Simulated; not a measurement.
**FeCo (Wairauite): parallel and opposed starts**

Does FeCo (Wairauite) prefer parallel or opposed moments?

Method: PBEsol; plane-wave spin-polarised DFT, collinear, default PAW files, self-consistent single point.

### 1. Set-up

Symmetry: Pm-3m, No. 221, cubic system. Conventional cell: a = 2.857 Å, b = 2.857 Å, c = 2.857 Å, α = 90.00°, β = 90.00°, γ = 90.00°. Nearest to Fe lie 8 Co at 2.47 Å. Nearest to Co lie 8 Fe at 2.47 Å. Farther neighbours are not listed.

As a file:

```cif
data_structure
_symmetry_space_group_name_H-M 'P 1'
_symmetry_Int_Tables_number 1
_cell_length_a 2.8570
_cell_length_b 2.8570
_cell_length_c 2.8570
_cell_angle_alpha 90.000
_cell_angle_beta 90.000
_cell_angle_gamma 90.000
_cell_volume 23.32
loop_
_atom_site_label
_atom_site_type_symbol
_atom_site_fract_x
_atom_site_fract_y
_atom_site_fract_z
_atom_site_occupancy
Fe1 Fe 0.50000 0.50000 0.50000 1
Co2 Co 0.00000 0.00000 0.00000 1
```

### 2. Order 1, typed as ferro ++

A self-consistent run from these starting moments shows which magnetic state they lead to.

All moments start parallel, the simplest order.

input.yaml reads:

```yaml
crystal:
  lattice:
    - [2.857, 0.0, 0.0]
    - [0.0, 2.857, 0.0]
    - [0.0, 0.0, 2.857]
  atoms:
    - { symbol: Fe, position: [0.5, 0.5, 0.5], spin: 2.8 }
    - { symbol: Co, position: [0.0, 0.0, 0.0], spin: 2.0 }
magnetization:
  spin_polarized: true
kpoints:
  mp_grid: { grid: [16, 16, 16] }
hamiltonian:
  xc: pbesol
scf:
  occupations: { method: fermi_dirac, width: 0.1 }
checkpoint:
  write: ground.run
  compress: false
  write_wavefunctions: false
  write_every: 100000
```

Run with:

```
dft run input.yaml --threads 2 --pin off --max-ram 5120MiB --backend cpu --events-out ev --progress --plain --runs-dir out
```

Numbers of over 12 decimals in the logs are rounded to 6 here.

Log:

```text
Engine: dft, aarch64-unknown-linux-gnu
Pseudopotentials: kind: paw
Pseudopotential: Fe, paw, valence charge 16, recommended cutoff 420 eV (normal), Fe.paw
Pseudopotential: Co, paw, valence charge 17, recommended cutoff 420 eV (normal), Co.paw
Functional definition: PBEsol
  exchange = pbesol_x
  correlation = pbesol_c
Crystal: 2 atoms, lattice volume = 23.320 Å³
Basis set: ecut = 420 eV, 461 PW (Γ)
Bands: 23, of which v1, the nominal top of the filled ones, is band 17 counted from 1 (16 counted from 0)
Symmetry: 48 space group operations
Space group: Pm-3m (ITA 221), of the structure as read, at distance tolerance 2.9e-5 Å
Magnetic group: BNS 221.92 (UNI 1594), of the structure as read, at distance tolerance 2.9e-5 Å
k-points: 165 of 4096
Non-local potential: Fe, projectors of the file, l = 0: 3, l = 1: 2, l = 2: 3, l = 3: 1
Non-local potential: Co, projectors of the file, l = 0: 3, l = 1: 2, l = 2: 3, l = 3: 1
PAW form: soft (Blöchl's): semilocal exchange-correlation on the pseudo side does not see the compensation charge
PAW frozen core: Fe, regenerated for the run's functional, and the local potential with it (the file was generated under x = pbe(κ = 0.804, μ = 0.219515), c = pbe(β = 0.066725))
PAW frozen core: Co, regenerated for the run's functional, and the local potential with it (the file was generated under x = pbe(κ = 0.804, μ = 0.219515), c = pbe(β = 0.066725))
PAW one-centre angular grid: Fe, 590 points (default); XC on 64 Gauss nodes
PAW one-centre angular grid: Co, 590 points (default); XC on 64 Gauss nodes
Initial density: superposition of atomic densities (chi_scale 0.1, normalization cell)
Starting moments: Σ|m| = 4.8 μB on 2 of 2 sites
Initial wavefunctions: pseudopotential atomic-orbital guess
Functional: x = pbesol(κ = 0.804, μ = 0.123457), c = pbesol(β = 0.046)
SCF iter   1: F=—  HF=-9541.752613 eV  |F-HF|=—  |Δ(HF+E_count)|=         —  Δρ=1.03e-1 (↑3.31e-2 ↓1.03e-1)  dr2=2.51e0  dr2_m=3.01e-1  M=4.684 μB ∫|m|=4.759 μB  β_m=0.30  ethr=3.10e-3  ⟨swp⟩=4.5  Hψ=27570  notcnv=0
Mixer restart at iter 1: flushing history
preconditioner: auto → none  [metal: Δε(μ)=0.012 eV  Ē_g=8.553 eV  σ=0.100 eV  W_gap=0.03  n_scr=6 (ndim 8)  ℏωp=31.7 eV  f_vac=0.000  D(μ)=1.19/eV (n_scr^D=6)  sad-step TF]
SCF iter   2: F=—  HF=-9540.943803 eV  |F-HF|=—  |Δ(HF+E_count)|=   8.09e-1  Δρ=5.41e-2 (↑1.62e-2 ↓5.41e-2)  dr2=2.87e-1  dr2_m=2.46e-1  M=4.712 μB ∫|m|=4.822 μB  β_m=0.40  ethr=3.10e-3  ⟨swp⟩=2.5  Hψ=14341  notcnv=0  defer=43
SCF iter   3: F=—  HF=-9541.431620 eV  |F-HF|=—  |Δ(HF+E_count)|=   4.88e-1  Δρ=2.21e-2 (↑2.21e-2 ↓1.94e-2)  dr2=6.61e-2  dr2_m=6.81e-2  M=4.650 μB ∫|m|=4.813 μB  β_m=0.49  ethr=8.71e-4  ⟨swp⟩=2.3  Hψ=11720  notcnv=0  defer=43
SCF iter   4: F=—  HF=-9541.688166 eV  |F-HF|=—  |Δ(HF+E_count)|=   2.57e-1  Δρ=3.07e-2 (↑1.68e-2 ↓3.07e-2)  dr2=3.26e-1  dr2_m=2.82e-2  M=4.598 μB ∫|m|=4.782 μB  β_m=0.42  ethr=2.00e-4  ⟨swp⟩=2.4  Hψ=15013  notcnv=0  defer=45
SCF iter   5: F=—  HF=-9541.811599 eV  |F-HF|=—  |Δ(HF+E_count)|=   1.23e-1  Δρ=7.77e-3 (↑6.93e-3 ↓7.77e-3)  dr2=2.01e-2  dr2_m=5.05e-3  M=4.564 μB ∫|m|=4.774 μB  β_m=0.71  ethr=2.00e-4  ⟨swp⟩=2.0  Hψ=13669  notcnv=0  defer=44
SCF iter   6: F=—  HF=-9541.871572 eV  |F-HF|=—  |Δ(HF+E_count)|=   6.00e-2  Δρ=1.46e-3 (↑1.46e-3 ↓1.08e-3)  dr2=5.25e-4  dr2_m=3.65e-5  M=4.522 μB ∫|m|=4.755 μB  β_m=0.70  ethr=6.10e-5  ⟨swp⟩=2.0  Hψ=16461  notcnv=0  defer=46
SCF iter   7: F=—  HF=-9541.871648 eV  |F-HF|=—  |Δ(HF+E_count)|=   7.62e-5  Δρ=6.62e-4 (↑6.62e-4 ↓3.50e-4)  dr2=7.07e-5  dr2_m=2.02e-5  M=4.521 μB ∫|m|=4.756 μB  β_m=0.85  ethr=1.59e-6  ⟨swp⟩=2.1  Hψ=10975  notcnv=0  defer=46
SCF iter   8: F=—  HF=-9541.871673 eV  |F-HF|=—  |Δ(HF+E_count)|=   2.46e-5  Δρ=2.84e-4 (↑9.29e-5 ↓2.84e-4)  dr2=1.81e-5  dr2_m=3.00e-6  M=4.520 μB ∫|m|=4.756 μB  β_m=0.90  ethr=2.14e-7  ⟨swp⟩=2.0  Hψ=13011  notcnv=0  defer=46
SCF iter   9: F=—  HF=-9541.871675 eV  |F-HF|=—  |Δ(HF+E_count)|=   2.38e-6  Δρ=3.21e-5 (↑1.14e-5 ↓3.21e-5)  dr2=1.55e-7  dr2_m=7.80e-8  M=4.520 μB ∫|m|=4.756 μB  β_m=0.95  ethr=5.49e-8  ⟨swp⟩=2.0  Hψ=9835  notcnv=0  defer=46
SCF iter  10: F=—  HF=-9541.871675 eV  |F-HF|=—  |Δ(HF+E_count)|=   5.78e-9  Δρ=4.12e-6 (↑2.69e-6 ↓4.12e-6)  dr2=2.75e-9  dr2_m=1.57e-9  M=4.520 μB ∫|m|=4.756 μB  β_m=0.98  ethr=4.69e-10  ⟨swp⟩=2.0  Hψ=12900  notcnv=0  defer=46
SCF iter  11: F=-9541.871675 eV  HF=-9541.871675 eV  |F-HF|=2.60e-10  |Δ(HF+E_count)|=   6.39e-9  Δρ=1.19e-6 (↑4.36e-7 ↓1.19e-6)  dr2=3.30e-10  dr2_m=6.51e-11  M=4.520 μB ∫|m|=4.756 μB  ethr=8.34e-12  ⟨swp⟩=1.0  Hψ=20568  notcnv=0
SCF 1 converged in 11 iterations: F = -9541.871675 eV  dr2 = 3.30e-10
  greatest PAW one-centre occupation: 1.002 electrons in one spin orbital (limit 2), on the Fe atom at site 0 (counted from 0), in its partial waves of l = 1
SCF converged after 11 iterations
Magnetization: 4.5197 μB (18.7599 up, 14.2401 down)
Absolute magnetization: 4.7560 μB (∫|ρ↑−ρ↓|, with the PAW one-centre terms)
Spin contamination: 0.0757 ħ² per cell (⟨S²⟩ above its minimum at these occupations)
Per-site moments (μB) at R_I (Å): [(2.793151, 1.020622), (1.816072, 1.020622)]
Free energy (F): -9541.871675 eV
Harris-Foulkes:  -9541.871675 eV  (|F-HF|=2.60e-10)
Internal energy: -9541.824886 eV  (E = F + TS)
E sigma→0 (E₀):  -9541.848280 eV
Entropy (-TS):   -0.046789 eV (-23.395 meV/atom)
Fermi energy:    17.866598 eV
--- Per-component energies (eV) ---
  E_band       = -491.783439
  E_kinetic    = 800.037949
  E_local      = -5033.527708  (includes V_loc(G=0)·N_el)
  E_nonlocal   = 677.680246
  E_hartree    = 2101.649357
  E_xc         = -273.543185
  E_vxc        = -354.164506  (∫ρ·V_xc dr)
  E_paw        = -2818.260759  (= ΣΔE_a)
  E_vpaw       = -785.108877  (= ΣTr[D̂ρ^β])
  E_aug_tail   = 0.000743  (compensation charges beyond the density's cutoff)
  E_ewald      = -4996.229151
  E_core_change = 0.367621  (= ΣΔE_core)
  E_smearing   = -0.046789  (= −TS)
  E_closure    = 0.000000  (closes the sum)
  Σ components = -9541.871675   (vs F -9541.871675, Δ=0.00e0)
```

The job ended after 8.3 s (2 threads of Arm Neoverse V1, shared host; peak memory 0.43 GiB).

Site moment by atom:

| atom | site moment (μB) |
| --- | --- |
| Fe1 | 2.79 |
| Co2 | 1.82 |

The run ends ferromagnetic, with moments up to 2.79 μB.

### 3. Order 2, typed as antiferro q=(0,1/2,1/2) +−+−

Wavevectors q are in fractions of the reciprocal vectors of the first cell as typed.

Opposed moments come next; the k mesh has the same density, so that energies compare.

The cell is doubled to 4 atoms to hold this order.

input.yaml, the sections that differ from step 2:

```yaml
crystal:
  lattice:
    - [2.857, 0.0, 0.0]
    - [0.0, 5.714, 0.0]
    - [0.0, 2.857, 2.857]
  atoms:
    - { symbol: Fe, position: [0.5, 0.0, 0.5], spin: 2.8 }
    - { symbol: Fe, position: [0.5, 0.5, 0.5], spin: -2.8 }
    - { symbol: Co, position: [0.0, 0.0, 0.0], spin: 2.0 }
    - { symbol: Co, position: [0.0, 0.5, 0.0], spin: -2.0 }
kpoints:
  mp_grid: { grid: [16, 8, 16] }
# magnetization, hamiltonian, scf, checkpoint: as in step 2
```

Log:

```text
[...]
Crystal: 4 atoms, lattice volume = 46.640 Å³
Basis set: ecut = 420 eV, 929 PW (Γ)
Bands: 46, of which v1, the nominal top of the filled ones, is band 33 counted from 1 (32 counted from 0)
Symmetry: 8 space group operations
[...]
k-points: 369 of 2048
[...]
Starting moments: Σ|m| = 9.6 μB on 4 of 4 sites
Starting magnetic order: antiferromagnet; a translation exchanges its spin sublattices: spin-degenerate at every k-point
[...]
SCF iter   1: F=—  HF=-19082.766673 eV  |F-HF|=—  |Δ(HF+E_count)|=         —  Δρ=8.79e-2 (↑8.79e-2 ↓8.79e-2)  dr2=5.46e0  dr2_m=1.28e0  M=0.000 μB ∫|m|=7.638 μB  β_m=0.30  ethr=3.10e-3  ⟨swp⟩=5.0  Hψ=54882  notcnv=0  defer=516
[...]
spin=Collinear: Kerker preconditioning applied to the charge; magnetization (m = ρ↑ − ρ↓) channel mixes plain (no charge-response kernel on spin).
SCF iter   2: F=—  HF=-19080.810247 eV  |F-HF|=—  |Δ(HF+E_count)|=    1.96e0  Δρ=4.81e-2 (↑4.81e-2 ↓4.81e-2)  dr2=6.14e-1  dr2_m=8.07e-1  M=0.000 μB ∫|m|=7.913 μB  β_m=0.40  ethr=3.10e-3  ⟨swp⟩=2.3  Hψ=28893  notcnv=0  defer=818
[...]
SCF iter  14: F=-19082.673889 eV  HF=-19082.673889 eV  |F-HF|=7.45e-8  |Δ(HF+E_count)|=   3.92e-9  Δρ=7.24e-6 (↑7.24e-6 ↓7.24e-6)  dr2=7.85e-8  dr2_m=2.52e-9  M=0.000 μB ∫|m|=6.872 μB  ethr=4.14e-11  ⟨swp⟩=1.0  Hψ=40575  notcnv=0
SCF 1 converged in 14 iterations: F = -19082.673889 eV  dr2 = 7.85e-8
[...]
Starting moments: Σ|m| = 9.6 μB on 4 of 4 sites; this step starts from the density that it was given
[...]
the translation (0, 0.5, 0) carries every atom to within crystal.symmetry.tolerance of an atom of its element with the starting moment reversed, but both spin channels are solved: the run starts from a saved state that isn't shown to keep it, or this solve from the single point that its walk made first
iter 1 solved again at ethr=1.19e-10 eV; its pass at ethr=1.52e-6 eV (dr2=7.83e-8 eV) is discarded
[...]
SCF iter   4: F=-19082.673889 eV  HF=-19082.673889 eV  |F-HF|=3.61e-8  |Δ(HF+E_count)|=   7.22e-6  Δρ=4.60e-6 (↑4.60e-6 ↓4.60e-6)  dr2=3.72e-8  dr2_m=1.98e-9  M=0.000 μB ∫|m|=6.872 μB  ethr=1.19e-10  ⟨swp⟩=1.0  Hψ=108154  notcnv=0
SCF 2 converged in 4 iterations: F = -19082.673889 eV  dr2 = 3.72e-8
[...]
SCF converged after 14 iterations
Magnetization: 0.0000 μB (33.0000 up, 33.0000 down)
Absolute magnetization: 6.8722 μB (∫|ρ↑−ρ↓|, with the PAW one-centre terms)
[...]
Per-site moments (μB) at R_I (Å): [(2.687483, 1.020622), (-2.687483, 1.020622), (0.638099, 1.020622), (-0.638099, 1.020622)]
Free energy (F): -19082.673889 eV
[...]
Internal energy: -19082.468792 eV  (E = F + TS)
E sigma→0 (E₀):  -19082.571340 eV
Entropy (-TS):   -0.205097 eV (-51.274 meV/atom)
Fermi energy:    17.659130 eV
[...]
```

Run time: 100 s. Hardware: 2 threads; peak memory 1.5 GiB.

Site moment by atom:

| atom | site moment (μB) |
| --- | --- |
| Fe1 | 2.69 |
| Fe2 | -2.69 |
| Co3 | 0.64 |
| Co4 | -0.64 |

The run ends antiferromagnetic, with moments up to 2.69 μB, 267 meV an atom above the first run in free energy.

### 4. Run 3 (antiferro q=(0,0,1/2) +−+−)

The density is converged from the given moments; the state reached depends on that start.

The cell is doubled to 4 atoms to hold this order.

This run holds the same structure in another cell (b 5.714 → 2.857 Å, c 4.040 → 5.714 Å, α 45.0 → 90.0°).

input.yaml, the sections that differ from step 3:

```yaml
crystal:
  lattice:
    - [2.857, 0.0, 0.0]
    - [0.0, 2.857, 0.0]
    - [0.0, 0.0, 5.714]
  atoms:
    - { symbol: Fe, position: [0.5, 0.5, 0.25], spin: 2.8 }
    - { symbol: Fe, position: [0.5, 0.5, 0.75], spin: -2.8 }
    - { symbol: Co, position: [0.0, 0.0, 0.0], spin: 2.0 }
    - { symbol: Co, position: [0.0, 0.0, 0.5], spin: -2.0 }
kpoints:
  mp_grid: { grid: [16, 16, 8] }
# magnetization, hamiltonian, scf, checkpoint: as in step 3
```

Log:

```text
[...]
Crystal: 4 atoms, lattice volume = 46.640 Å³
Basis set: ecut = 420 eV, 927 PW (Γ)
Bands: 46, of which v1, the nominal top of the filled ones, is band 33 counted from 1 (32 counted from 0)
[... 1 set-up line left out ...]
[...]
k-points: 225 of 2048 (time reversal used)
[...]
Starting moments: Σ|m| = 9.6 μB on 4 of 4 sites
[...]
Absolute magnetization: 7.6807 μB (∫|ρ↑−ρ↓|, with the PAW one-centre terms)
[...]
Per-site moments (μB) at R_I (Å): [(2.795199, 1.020622), (-2.795199, 1.020622), (0.896485, 1.020622), (-0.896485, 1.020622)]
Free energy (F): -19082.844151 eV
[...]
Internal energy: -19082.684254 eV  (E = F + TS)
E sigma→0 (E₀):  -19082.764202 eV
Entropy (-TS):   -0.159897 eV (-39.974 meV/atom)
Fermi energy:    17.674190 eV
[...]
[key lines of the parts left out:]
SCF converged after 13 iterations
Magnetization: 0.0000 μB (33.0000 up, 33.0000 down)
```

The job ended after 55 s (2 threads; peak memory 0.81 GiB).

Site moment by atom:

| atom | site moment (μB) |
| --- | --- |
| Fe1 | 2.80 |
| Fe2 | -2.80 |
| Co3 | 0.90 |
| Co4 | -0.90 |

The run ends antiferromagnetic, with moments up to 2.80 μB, 225 meV an atom above the first run in free energy.

### 5. Order 4, typed as ferri +−

input.yaml, the sections that differ from step 4:

```yaml
crystal:
  lattice:
    - [2.857, 0.0, 0.0]
    - [0.0, 2.857, 0.0]
    - [0.0, 0.0, 2.857]
  atoms:
    - { symbol: Fe, position: [0.5, 0.5, 0.5], spin: 2.8 }
    - { symbol: Co, position: [0.0, 0.0, 0.0], spin: -2.0 }
kpoints:
  mp_grid: { grid: [16, 16, 16] }
# magnetization, hamiltonian, scf, checkpoint: as in step 4
```

Log:

```text
[...]
Crystal: 2 atoms, lattice volume = 23.320 Å³
Basis set: ecut = 420 eV, 461 PW (Γ)
Bands: 23, of which v1, the nominal top of the filled ones, is band 17 counted from 1 (16 counted from 0)
[... 1 set-up line left out ...]
[...]
k-points: 165 of 4096
[...]
Starting moments: Σ|m| = 4.8 μB on 2 of 2 sites
[...]
SCF converged after 12 iterations
Magnetization: 4.5197 μB (18.7599 up, 14.2401 down)
Absolute magnetization: 4.7560 μB (∫|ρ↑−ρ↓|, with the PAW one-centre terms)
[...]
Per-site moments (μB) at R_I (Å): [(2.793134, 1.020622), (1.816095, 1.020622)]
Free energy (F): -9541.871675 eV
[...]
Internal energy: -9541.824886 eV  (E = F + TS)
E sigma→0 (E₀):  -9541.848281 eV
Entropy (-TS):   -0.046789 eV (-23.394 meV/atom)
Fermi energy:    17.866604 eV
[...]
```

The job ended after 8.9 s (2 threads; peak memory 0.44 GiB; 17 s of CPU time).

The run ends ferromagnetic, with moments up to 2.79 μB; some typed moments turned over.

### 6. Start 5: antiferro q=(1/2,1/2,1/2) +−+−

The cell is doubled to 4 atoms to hold this order.

input.yaml, the sections that differ from step 5:

```yaml
crystal:
  lattice:
    - [5.714, 0.0, 0.0]
    - [2.857, 2.857, 0.0]
    - [2.857, 0.0, 2.857]
  atoms:
    - { symbol: Fe, position: [0.75, 0.5, 0.5], spin: 2.8 }
    - { symbol: Fe, position: [0.25, 0.5, 0.5], spin: -2.8 }
    - { symbol: Co, position: [0.0, 0.0, 0.0], spin: 2.0 }
    - { symbol: Co, position: [0.5, 0.0, 0.0], spin: -2.0 }
kpoints:
  mp_grid: { grid: [8, 16, 16] }
# magnetization, hamiltonian, scf, checkpoint: as in step 5
```

Log:

```text
[...]
Crystal: 4 atoms, lattice volume = 46.640 Å³
Basis set: ecut = 420 eV, 941 PW (Γ)
Bands: 46, of which v1, the nominal top of the filled ones, is band 33 counted from 1 (32 counted from 0)
Symmetry: 24 space group operations
[...]
k-points: 85 of 2048 (time reversal used)
[...]
Starting moments: Σ|m| = 9.6 μB on 4 of 4 sites
[...]
Absolute magnetization: 5.9737 μB (∫|ρ↑−ρ↓|, with the PAW one-centre terms)
[...]
Per-site moments (μB) at R_I (Å): [(2.792974, 1.020622), (-2.792974, 1.020622), (4.511701853203102e-5, 1.020622), (-4.511701853203099e-5, 1.020622)]
Free energy (F): -19082.879634 eV
[...]
Internal energy: -19082.748900 eV  (E = F + TS)
E sigma→0 (E₀):  -19082.814267 eV
Entropy (-TS):   -0.130733 eV (-32.683 meV/atom)
Fermi energy:    17.596307 eV
[...]
[key lines of the parts left out:]
SCF converged after 16 iterations
Magnetization: 0.0000 μB (33.0000 up, 33.0000 down)
```

It took 86 s on 2 threads; peak memory 1.4 GiB; 2.8 min of CPU time.

The run ends antiferromagnetic, with moments up to 2.79 μB; some typed moments fell under 0.15 μB, 216 meV an atom above the first run in free energy.

### 7. Energies of the orders

Lowest of the starts tried; no proof of the ground state; «order kept» is no where a typed moment turned over or fell under 0.15 μB. Ranking, by row:

| typed order | final state | order kept | energy over the lowest (meV an atom) | energy (meV a magnetic atom) | largest moment (μB) | net moment (μB a cell) | atoms |
| --- | --- | --- | --- | --- | --- | --- | --- |
| ferro ++ | ferromagnetic | yes | 0 | 0 | 2.793 | 4.52 | 2 |
| ferri +- | ferromagnetic | no | 0 | 0 | 2.793 | 4.52 | 2 |
| antiferro q=(1/2,1/2,1/2) +-+- | antiferromagnetic | no | 215.9 | 215.9 | 2.793 | 0 | 4 |
| antiferro q=(0,0,1/2) +-+- | antiferromagnetic | yes | 224.8 | 224.8 | 2.795 | 0 | 4 |
| antiferro q=(0,1/2,1/2) +-+- | antiferromagnetic | yes | 267.4 | 267.4 | 2.687 | 0 | 4 |

### 8. Check by the couplings

Couplings from a run on the lowest state (constrained moments), for some of the shells:

| pair | distance (Å) | mean J (meV) | range within the shell (meV) |
| --- | --- | --- | --- |
| Co–Fe | 2.47 | 38.8 | 0 |
| Fe–Fe | 2.86 | -2.43 | 0 |
| Co–Co | 2.86 | -1.04 | 0 |
| Fe–Fe | 4.04 | -0.730 | 0 |
| Co–Co | 4.04 | -0.366 | 0 |
| Co–Fe | 4.74 | 1.65 | 0 |
| Fe–Fe | 4.95 | -4.22 | 0 |
| Co–Co | 4.95 | -1.14 | 0 |

With E = −Σ J e·e over ordered pairs, summed pair by pair out to 8.08 Å, the orders cost (meV a magnetic atom):

| typed order | self-consistent | from the couplings |
| --- | --- | --- |
| ferro ++ | 0.0 | 0.0 |
| antiferro q=(0,0,1/2) +-+- | 224.8 | 274.6 |
| antiferro q=(0,1/2,1/2) +-+- | 267.4 | 311.6 |

### 9. What came out

| Item | Value |
| --- | --- |
| lowest state found | ferromagnetic (typed ferro ++) |
| largest site moment in that state | 2.79 μB |
| net moment a cell in that state | 4.52 μB |
| next state | antiferromagnetic, 216 meV a magnetic atom higher |

In words: Of the runs that finished, the ferromagnetic state from the start «ferro ++» lies lowest, with moments up to 2.79 μB, 216 meV a magnetic atom below the next, an antiferromagnetic state. 2 of 5 starts lost or turned typed moments, so their energies belong to the state reached, not the one typed. The couplings rank the orders as the self-consistent runs do; the largest miss is 49.8 meV, on an order at 225 meV.

Caveats: Only free energies at a smearing of 0.1 eV are compared; with states at the Fermi level the differences shift at zero width. Only the starts of this study were tried, which is no proof of the ground state: further patterns and wavevectors are not in the ranking. The cell is a database entry; whether it is the phase that this substance takes at low temperature was not checked, so the results belong to this structure alone.

[Logs and program files are shortened in this print: banners, set-up blocks, solver, clock and traceback lines can be left out without a mark of their own.]

[Logs are printed without paths, hosts, clocks, repeated set-up lines and the standing remarks that a program may print on its own settings, such as how far it seeks lower states.]

[Hosts, paths, dates, database ids (printed as entryN), source tags and the programs' standing remarks are cut or masked in the printed files.]

[Where a cell is said to come from a database of computed structures, the database is the Materials Project.]
